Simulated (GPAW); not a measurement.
Two runs on ZnBr2 (R-3m).

```
Zn Br
1.0
     1.90429    1.09944    7.35205
    -1.90429    1.09944    7.35205
     0.00000   -2.19889    7.35205
Zn Br
1 2
Cartesian
  0.0000 0.0000 0.0000
  0.0000 0.0000 5.8740
  0.0000 0.0000 16.1821
```

The cell and positions are those that the Materials Project relaxed with its own functionals (PBE, PBE+U or r2SCAN), kept fixed.

The first (GPAW, G0W0 on LDA, PAW, 4×4×4 mesh, 97 bands, screening to 60 eV, Godby-Needs plasmon pole) moved the gap on the mesh from 3.02 eV to 5.06 eV.

Q: What gap does the second give (GPAW, G0W0 on LDA, extrapolated in the cutoff, PAW, 4×4×4 mesh, screening to 100 eV, Godby-Needs plasmon pole)?

5.11 eV, that is +0.06 eV from the first. 

These stock PAW sets were not made for GW; the filled d or f shell of Br lies in the frozen core, which bears on start and correction.

In the G0W0, extrapolated in the cutoff run levels were corrected at 2 k points alone, so a gap called «on the mesh» is the least over those, and an edge elsewhere would be missed.

Wall times in the study that this comes from, which may hold more runs than are used here (GPAW, LDA, ZnBr2, 3 atoms, cutoff 600 eV), all on 4 MPI ranks of Arm Neoverse V2, shared host:

| run | k-mesh | bands | screening cutoff | frequencies | wall time |
| --- | --- | --- | --- | --- | --- |
| SCF | 8×8×8 | – | – | – | 52 s |
| states at fixed density | 4×4×4 | 219 | – | – | 4.2 min |
| G0W0 | 4×4×4 | 97 | 60 eV | plasmon pole | 4 min |
| G0W0 | 4×4×4 | – | 100 eV | plasmon pole | 13 min |

Each time is that of one step. Some steps read the files of earlier runs, which need not all be listed here.

[Paths, hosts, dates, memory and timing lines, banners, echoed tables and standing remarks are left out of the program output.]

[Logs are printed without paths, hosts, clocks, repeated set-up lines and the standing remarks that a program may print on its own settings, such as how far it seeks lower states.]

[Runs of the session that timed out or met a known fault of the program may be left out.]

[Hosts, paths, dates, database ids (printed as entryN), source tags and the programs' standing remarks are cut or masked in the printed files.]
